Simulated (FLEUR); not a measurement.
**MnH2O2 (Pyrochroite): parallel and opposed starts**

Wanted: the moments of MnH2O2 (Pyrochroite) and the energy of each order that was tried.

Calculated with FLEUR MaX-R8.1; PBE with U = 4 eV on Mn d; all-electron FLAPW, Dirac cores, scalar-relativistic bands.

Most raw output is cut from this account.

### 1. Set-up

Symmetry: P-3m1, No. 164, trigonal system. The conventional cell has a = 3.250 Å, b = 3.250 Å, c = 4.480 Å, α = 90.00°, β = 90.00°, γ = 120.00°. Nearest to Mn lie 6 O at 2.13 Å. H has 1 O at 0.99 Å nearest. Nearest to O lie 1 H at 0.99 Å and 3 Mn at 2.13 Å. Farther neighbours and most contacts between anions are not listed.

As a file:

```cif
data_structure
_symmetry_space_group_name_H-M 'P 1'
_symmetry_Int_Tables_number 1
_cell_length_a 3.2500
_cell_length_b 3.2500
_cell_length_c 4.4800
_cell_angle_alpha 90.000
_cell_angle_beta 90.000
_cell_angle_gamma 120.000
_cell_volume 40.98
loop_
_atom_site_label
_atom_site_type_symbol
_atom_site_fract_x
_atom_site_fract_y
_atom_site_fract_z
_atom_site_occupancy
Mn1 Mn 0.00000 0.00000 0.00000 1
H2 H 0.33333 0.66667 0.44600 1
H3 H 0.66667 0.33333 0.55400 1
O4 O 0.33333 0.66667 0.22600 1
O5 O 0.66667 0.33333 0.77400 1
```

### 2. Run 1 (ferro +)

The parallel start comes first: it shows whether parallel moments hold. The U counters the self-interaction that shrinks the moments of a localised shell.

inpgen writes inp.xml from crystal.txt; cutoffs, mixing, functional, smearing and local orbitals are then set in the file. The k list default-1 (kpts.xml, not shown) is a Γ-centred 8×8×8 mesh; where the ranks do not divide the number of points, some are split in two of half the weight.

The input, inp.xml:

```
<?xml version="1.0" encoding="UTF-8" standalone="no"?>
<fleurInput fleurInputVersion="0.39">
   <comment>
      MnH2O2
   </comment>
   <calculationSetup>
      <cutoffs Kmax="4.4" Gmax="13.2" GmaxXC="13.2" numbands="0"/>
      <scfLoop itmax="120" minDistance="0.0001" maxIterBroyd="15" imix="Anderson" alpha="0.05" precondParam="0.0" spinf="2.0" sdNocoIR="T"/>
      <coreElectrons ctail="T" frcor="F" kcrel="0" coretail_lmax="0"/>
      <xcFunctional name="pbe" relativisticCorrections="F"/>
      <magnetism jspins="2"/>
      <soc l_soc="F" theta="0.0" phi="0.0" spav="F"/>
      <expertModes spex="0" secvar="F"/>
      <geometryOptimization l_f="F" forcealpha="1.0" forcemix="BFGS" epsdisp="0.00001" epsforce="0.00001"/>
      <ldaU l_linMix="F" mixParam="0.05" spinf="1.0"/>
   </calculationSetup>
   <cell>
      <bzIntegration valenceElectrons="29.0" mode="hist" fermiSmearingEnergy="0.00183747">
         <kPointListSelection listName="default-1"/>
         <xi:include xmlns:xi="http://www.w3.org/2001/XInclude" href="kpts.xml"> </xi:include>
      </bzIntegration>
      <xi:include xmlns:xi="http://www.w3.org/2001/XInclude" href="sym.xml"> </xi:include>
      <bulkLattice scale="1.0">
         <bravaisMatrix>
            <row-1>    6.1416099049499993     0.0000000000000000     0.0000000000000000</row-1>
            <row-2>   -3.0708049524749996     5.3187901978219170     0.0000000000000000</row-2>
            <row-3>    0.0000000000000000     0.0000000000000000     8.4659730382080003</row-3>
         </bravaisMatrix>
      </bulkLattice>
   </cell>
   <atomSpecies>
      <species name="Manganese 4.501" element="Mn" atomicNumber="25">
         <mtSphere radius="2.8" gridPoints="925" logIncrement="0.013"/>
         <atomicCutoffs lmax="10" lnonsphr="8"/>
         <electronConfig flipSpins="F">
            <coreConfig>(1s1/2) (2s1/2) (2p1/2) (2p3/2)</coreConfig>
            <valenceConfig>(3s1/2) (3p1/2) (3p3/2) (4s1/2) (3d3/2) (3d5/2)</valenceConfig>
            <stateOccupation state="(3d3/2)" spinUp="1.7505" spinDown="0.2495"/>
            <stateOccupation state="(3d5/2)" spinUp="3.0" spinDown="0.0"/>
         </electronConfig>
         <energyParameters s="4" p="4" d="3" f="4"/>
         <ldaU l="2" U="4.0" J="0.0" l_amf="F"/>
         <lo type="SCLO" l="0" n="3" eDeriv="0"/>
         <lo type="SCLO" l="1" n="3" eDeriv="0"/>
      </species>
      <species name="Hydrogen (H)" element="H" atomicNumber="1">
         <mtSphere radius="0.79" gridPoints="263" logIncrement="0.03"/>
         <atomicCutoffs lmax="6" lnonsphr="4"/>
         <electronConfig flipSpins="F">
            <coreConfig></coreConfig>
            <valenceConfig>(1s1/2)</valenceConfig>
            <stateOccupation state="(1s1/2)" spinUp="0.500000" spinDown="0.500000"/>
         </electronConfig>
         <energyParameters s="1" p="2" d="3" f="4"/>
      </species>
      <species name="Oxygen (O)" element="O" atomicNumber="8">
         <mtSphere radius="1.03" gridPoints="341" logIncrement="0.03"/>
         <atomicCutoffs lmax="6" lnonsphr="4"/>
         <electronConfig flipSpins="F">
            <coreConfig>(1s1/2)</coreConfig>
            <valenceConfig>(2s1/2) (2p1/2) (2p3/2)</valenceConfig>
            <stateOccupation state="(2p1/2)" spinUp="0.666667" spinDown="0.666667"/>
            <stateOccupation state="(2p3/2)" spinUp="1.333333" spinDown="1.333333"/>
         </electronConfig>
         <energyParameters s="2" p="2" d="3" f="4"/>
      </species>
   </atomSpecies>
   <atomGroups>
      <atomGroup species="Manganese 4.501">
         <relPos label="                   1">.0000000000 .0000000000 .0000000000</relPos>
         <force calculate="T" relaxXYZ="TTT"/>
      </atomGroup>
      <atomGroup species="Hydrogen (H)">
         <relPos label="                   2">1.000/3.000 -1.000/3.000 .4460000000</relPos>
         <relPos label="                   3">-1.000/3.000 1.000/3.000 -.4460000000</relPos>
         <force calculate="T" relaxXYZ="TTT"/>
      </atomGroup>
      <atomGroup species="Oxygen (O)">
         <relPos label="                   4">1.000/3.000 -1.000/3.000 .2260000000</relPos>
         <relPos label="                   5">-1.000/3.000 1.000/3.000 -.2260000000</relPos>
         <force calculate="T" relaxXYZ="TTT"/>
      </atomGroup>
   </atomGroups>
   <output dos="F" band="F" slice="F">
      <bandDOS minEnergy="-.5*Htr" maxEnergy="0.5*Htr" sigma="0.015" storeEVData="T"/>
      <plotting iplot="0" polar="F">
         <plot TwoD="T" vec1="  1.0  0.0  0.0" vec2="  0.0  1.0  0.0" vec3="  0.0  0.0  1.0" zero="  0.0  0.0  0.0" file="plot"/>
      </plotting>
      <moessbauerParams electricFieldGradient="F" isomerShift="F" coreHyperfine="F" valenceHyperfine="F"/>
   </output>
</fleurInput>
```

The input, crystal.txt:

```
MnH2O2
&input film=F cartesian=F /
3.25000000000  0.00000000000  0.00000000000
-1.62500000000  2.81458256230  0.00000000000
0.00000000000  0.00000000000  4.48000000000
1.8897261246
1.0 1.0 1.0

5
25 0.00000000000  0.00000000000  0.00000000000 : 4.501
1 0.33333333333  0.66666666667  0.44600000000
1 0.66666666667  0.33333333333  0.55400000000
8 0.33333333333  0.66666666667  0.22600000000
8 0.66666666667  0.33333333333  0.77400000000

&kpt div1=8 div2=8 div3=8 gamma=T /
```

The run is started by

```console
$ OMP_NUM_THREADS=1 inpgen -f crystal.txt > inpgen.log  # inp.xml is then edited as shown
$ OMP_NUM_THREADS=1 mpirun -n 4 fleur_MPI > fleur.log
```

It took 33 s on 4 MPI ranks of Intel Xeon Platinum 8488C (Sapphire Rapids), shared host; peak memory 0.33 GiB.

Spin moment in the muffin-tin sphere by atom:

| atom | spin moment in the muffin-tin sphere (μB) |
| --- | --- |
| Mn1 | 4.74 |
| H2 | 0.00 |
| H3 | 0.00 |
| O4 | 0.04 |
| O5 | 0.04 |

Read from the output:

| Item | Value |
| --- | --- |
| free energy | -35649.1174 eV |
| program's band gap on this mesh (in a metal only a level spacing) | 1.391 eV |
| magnetization | 5 μB |
| final state | ferromagnetic |

After 16 cycles the largest moment stands at 4.74 μB.

### 3. Start 2: antiferro q=(0,1/2,1/2) +-

Reversing part of the moments tests the sign of the couplings between them.

The cell is doubled to 10 atoms to hold this order. The mesh is halved along the doubled vector, so that both cells sample the same points. The k list default-1 (kpts.xml, not shown) is a Γ-centred 8×4×8 mesh.

Edit inp.xml of step 2 so:

```diff
@@ -17,3 +17,3 @@
    <cell>
-      <bzIntegration valenceElectrons="29.0" mode="hist" fermiSmearingEnergy="0.00183747">
+      <bzIntegration valenceElectrons="58.0" mode="hist" fermiSmearingEnergy="0.00183747">
          <kPointListSelection listName="default-1"/>
@@ -25,4 +25,4 @@
             <row-1>    6.1416099049499993     0.0000000000000000     0.0000000000000000</row-1>
-            <row-2>   -3.0708049524749996     5.3187901978219170     0.0000000000000000</row-2>
-            <row-3>    0.0000000000000000     0.0000000000000000     8.4659730382080003</row-3>
+            <row-2>   -6.1416099049499993    10.6375803956438340     0.0000000000000000</row-2>
+            <row-3>   -3.0708049524749996     5.3187901978219170     8.4659730382080003</row-3>
          </bravaisMatrix>
@@ -39,2 +39,16 @@
             <stateOccupation state="(3d5/2)" spinUp="3.0" spinDown="0.0"/>
+         </electronConfig>
+         <energyParameters s="4" p="4" d="3" f="4"/>
+         <ldaU l="2" U="4.0" J="0.0" l_amf="F"/>
+         <lo type="SCLO" l="0" n="3" eDeriv="0"/>
+         <lo type="SCLO" l="1" n="3" eDeriv="0"/>
+      </species>
+      <species name="Manganese -4.501" element="Mn" atomicNumber="25">
+         <mtSphere radius="2.8" gridPoints="925" logIncrement="0.013"/>
+         <atomicCutoffs lmax="10" lnonsphr="8"/>
+         <electronConfig flipSpins="F">
+            <coreConfig>(1s1/2) (2s1/2) (2p1/2) (2p3/2)</coreConfig>
+            <valenceConfig>(3s1/2) (3p1/2) (3p3/2) (4s1/2) (3d3/2) (3d5/2)</valenceConfig>
+            <stateOccupation state="(3d3/2)" spinUp="0.2495" spinDown="1.7505"/>
+            <stateOccupation state="(3d5/2)" spinUp="0.0" spinDown="3.0"/>
          </electronConfig>
@@ -72,5 +86,14 @@
       </atomGroup>
+      <atomGroup species="Manganese -4.501">
+         <relPos label="                   2">.0000000000 1.000/2.000 .0000000000</relPos>
+         <force calculate="T" relaxXYZ="TTT"/>
+      </atomGroup>
       <atomGroup species="Hydrogen (H)">
-         <relPos label="                   2">1.000/3.000 -1.000/3.000 .4460000000</relPos>
-         <relPos label="                   3">-1.000/3.000 1.000/3.000 -.4460000000</relPos>
+         <relPos label="                   3">1.000/3.000 .1103333334 .4460000000</relPos>
+         <relPos label="                   5">-1.000/3.000 -.1103333333 -.4460000000</relPos>
+         <force calculate="T" relaxXYZ="TTT"/>
+      </atomGroup>
+      <atomGroup species="Hydrogen (H)">
+         <relPos label="                   4">1.000/3.000 -.3896666667 .4460000000</relPos>
+         <relPos label="                   6">-1.000/3.000 .3896666666 -.4460000000</relPos>
          <force calculate="T" relaxXYZ="TTT"/>
@@ -78,4 +101,9 @@
       <atomGroup species="Oxygen (O)">
-         <relPos label="                   4">1.000/3.000 -1.000/3.000 .2260000000</relPos>
-         <relPos label="                   5">-1.000/3.000 1.000/3.000 -.2260000000</relPos>
+         <relPos label="                   7">1.000/3.000 .2203333334 .2260000000</relPos>
+         <relPos label="                   9">-1.000/3.000 -.2203333334 -.2260000000</relPos>
+         <force calculate="T" relaxXYZ="TTT"/>
+      </atomGroup>
+      <atomGroup species="Oxygen (O)">
+         <relPos label="                   8">1.000/3.000 -.2796666666 .2260000000</relPos>
+         <relPos label="                  10">-1.000/3.000 .2796666667 -.2260000000</relPos>
          <force calculate="T" relaxXYZ="TTT"/>
```

The input, crystal.txt:

```
MnH2O2
&input film=F cartesian=F /
3.25000000000  0.00000000000  0.00000000000
-3.25000000000  5.62916512460  0.00000000000
-1.62500000000  2.81458256230  4.48000000000
1.8897261246
1.0 1.0 1.0

10
25 0.00000000000  0.00000000000  0.00000000000 : 4.501
25 0.00000000000  0.50000000000  0.00000000000 : -4.501
1 0.33333333335  0.11033333335  0.44600000000
1 0.33333333335  0.61033333335  0.44600000000
1 0.66666666665  0.88966666665  0.55400000000
1 0.66666666665  0.38966666665  0.55400000000
8 0.33333333340  0.22033333340  0.22600000000
8 0.33333333335  0.72033333335  0.22600000000
8 0.66666666660  0.77966666660  0.77400000000
8 0.66666666665  0.27966666665  0.77400000000

&kpt div1=8 div2=4 div3=8 gamma=T /
```

The job ended after 5.7 min (4 MPI ranks; peak memory 0.86 GiB).

Spin moment in the muffin-tin sphere by atom:

| atom | spin moment in the muffin-tin sphere (μB) |
| --- | --- |
| Mn1 | 4.72 |
| Mn2 | -4.72 |
| H3 | 0.00 |
| H4 | 0.00 |
| H5 | 0.00 |
| H6 | 0.00 |
| O7 | -0.01 |
| O8 | 0.01 |
| O9 | -0.01 |
| O10 | 0.01 |

Numbers from this step:

| Quantity | Value |
| --- | --- |
| free energy | -71298.2566 eV |
| program's band gap on this mesh (in a metal only a level spacing) | 1.734 eV |
| magnetization | 0 μB |
| final state | antiferromagnetic |

It lies 10.9 meV a seeded atom under the first start, and its largest moment is 4.72 μB against 4.74 μB.

### 4. Start 3: antiferro q=(0,0,1/2) +-

Another pattern of signs weighs the neighbour shells otherwise.

This order needs a doubled cell of 10 atoms. The mesh is halved along the doubled vector, so that both cells sample the same points. The k list default-1 (kpts.xml, not shown) is a Γ-centred 8×8×4 mesh.

Edit inp.xml of step 3 so:

```diff
@@ -25,4 +25,4 @@
             <row-1>    6.1416099049499993     0.0000000000000000     0.0000000000000000</row-1>
-            <row-2>   -6.1416099049499993    10.6375803956438340     0.0000000000000000</row-2>
-            <row-3>   -3.0708049524749996     5.3187901978219170     8.4659730382080003</row-3>
+            <row-2>   -3.0708049524749996     5.3187901978219170     0.0000000000000000</row-2>
+            <row-3>    0.0000000000000000     0.0000000000000000    16.9319460764160006</row-3>
          </bravaisMatrix>
@@ -87,3 +87,3 @@
       <atomGroup species="Manganese -4.501">
-         <relPos label="                   2">.0000000000 1.000/2.000 .0000000000</relPos>
+         <relPos label="                   2">.0000000000 .0000000000 1.000/2.000</relPos>
          <force calculate="T" relaxXYZ="TTT"/>
@@ -91,4 +91,4 @@
       <atomGroup species="Hydrogen (H)">
-         <relPos label="                   3">1.000/3.000 .1103333334 .4460000000</relPos>
-         <relPos label="                   5">-1.000/3.000 -.1103333333 -.4460000000</relPos>
+         <relPos label="                   3">1.000/3.000 -1.000/3.000 .2230000000</relPos>
+         <relPos label="                   6">-1.000/3.000 1.000/3.000 -.2230000000</relPos>
          <force calculate="T" relaxXYZ="TTT"/>
@@ -96,4 +96,4 @@
       <atomGroup species="Hydrogen (H)">
-         <relPos label="                   4">1.000/3.000 -.3896666667 .4460000000</relPos>
-         <relPos label="                   6">-1.000/3.000 .3896666666 -.4460000000</relPos>
+         <relPos label="                   4">1.000/3.000 -1.000/3.000 -.2770000000</relPos>
+         <relPos label="                   5">-1.000/3.000 1.000/3.000 .2770000000</relPos>
          <force calculate="T" relaxXYZ="TTT"/>
@@ -101,4 +101,4 @@
       <atomGroup species="Oxygen (O)">
-         <relPos label="                   7">1.000/3.000 .2203333334 .2260000000</relPos>
-         <relPos label="                   9">-1.000/3.000 -.2203333334 -.2260000000</relPos>
+         <relPos label="                   7">1.000/3.000 -1.000/3.000 .1130000000</relPos>
+         <relPos label="                  10">-1.000/3.000 1.000/3.000 -.1130000000</relPos>
          <force calculate="T" relaxXYZ="TTT"/>
@@ -106,4 +106,4 @@
       <atomGroup species="Oxygen (O)">
-         <relPos label="                   8">1.000/3.000 -.2796666666 .2260000000</relPos>
-         <relPos label="                  10">-1.000/3.000 .2796666667 -.2260000000</relPos>
+         <relPos label="                   8">1.000/3.000 -1.000/3.000 -.3870000000</relPos>
+         <relPos label="                   9">-1.000/3.000 1.000/3.000 .3870000000</relPos>
          <force calculate="T" relaxXYZ="TTT"/>
```

The input, crystal.txt:

```
MnH2O2
&input film=F cartesian=F /
3.25000000000  0.00000000000  0.00000000000
-1.62500000000  2.81458256230  0.00000000000
0.00000000000  0.00000000000  8.96000000000
1.8897261246
1.0 1.0 1.0

10
25 0.00000000000  0.00000000000  0.00000000000 : 4.501
25 0.00000000000  0.00000000000  0.50000000000 : -4.501
1 0.33333333333  0.66666666667  0.22300000000
1 0.33333333333  0.66666666667  0.72300000000
1 0.66666666667  0.33333333333  0.27700000000
1 0.66666666667  0.33333333333  0.77700000000
8 0.33333333333  0.66666666667  0.11300000000
8 0.33333333333  0.66666666667  0.61300000000
8 0.66666666667  0.33333333333  0.38700000000
8 0.66666666667  0.33333333333  0.88700000000

&kpt div1=8 div2=8 div3=4 gamma=T /
```

Wall time 92 s (4 MPI ranks); peak memory 0.51 GiB.

Spin moment in the muffin-tin sphere by atom:

| atom | spin moment in the muffin-tin sphere (μB) |
| --- | --- |
| Mn1 | 4.74 |
| Mn2 | -4.74 |
| H3 | 0.00 |
| H4 | 0.00 |
| H5 | 0.00 |
| H6 | 0.00 |
| O7 | 0.04 |
| O8 | -0.04 |
| O9 | -0.04 |
| O10 | 0.04 |

Read from the output:

```yaml
free_energy: -71298.2396 eV
program_s_band_gap_on_this_mesh_in_a_metal_only_a_level_spacing: 1.750 eV
magnetization: 0 μB
final_state: antiferromagnetic
```

It lies 2.44 meV a seeded atom under the first start, and its largest moment is 4.74 μB against 4.74 μB.

(Part 1 of 2 ends here.)

[Logs and program files are shortened in this print: banners, set-up blocks, solver, clock and traceback lines can be left out without a mark of their own.]

[Logs are printed without paths, hosts, clocks, repeated set-up lines and the standing remarks that a program may print on its own settings, such as how far it seeks lower states.]

[Hosts, paths, dates, database ids (printed as entryN), source tags and the programs' standing remarks are cut or masked in the printed files.]

[Where a cell is said to come from a database of computed structures, the database is the Materials Project.]
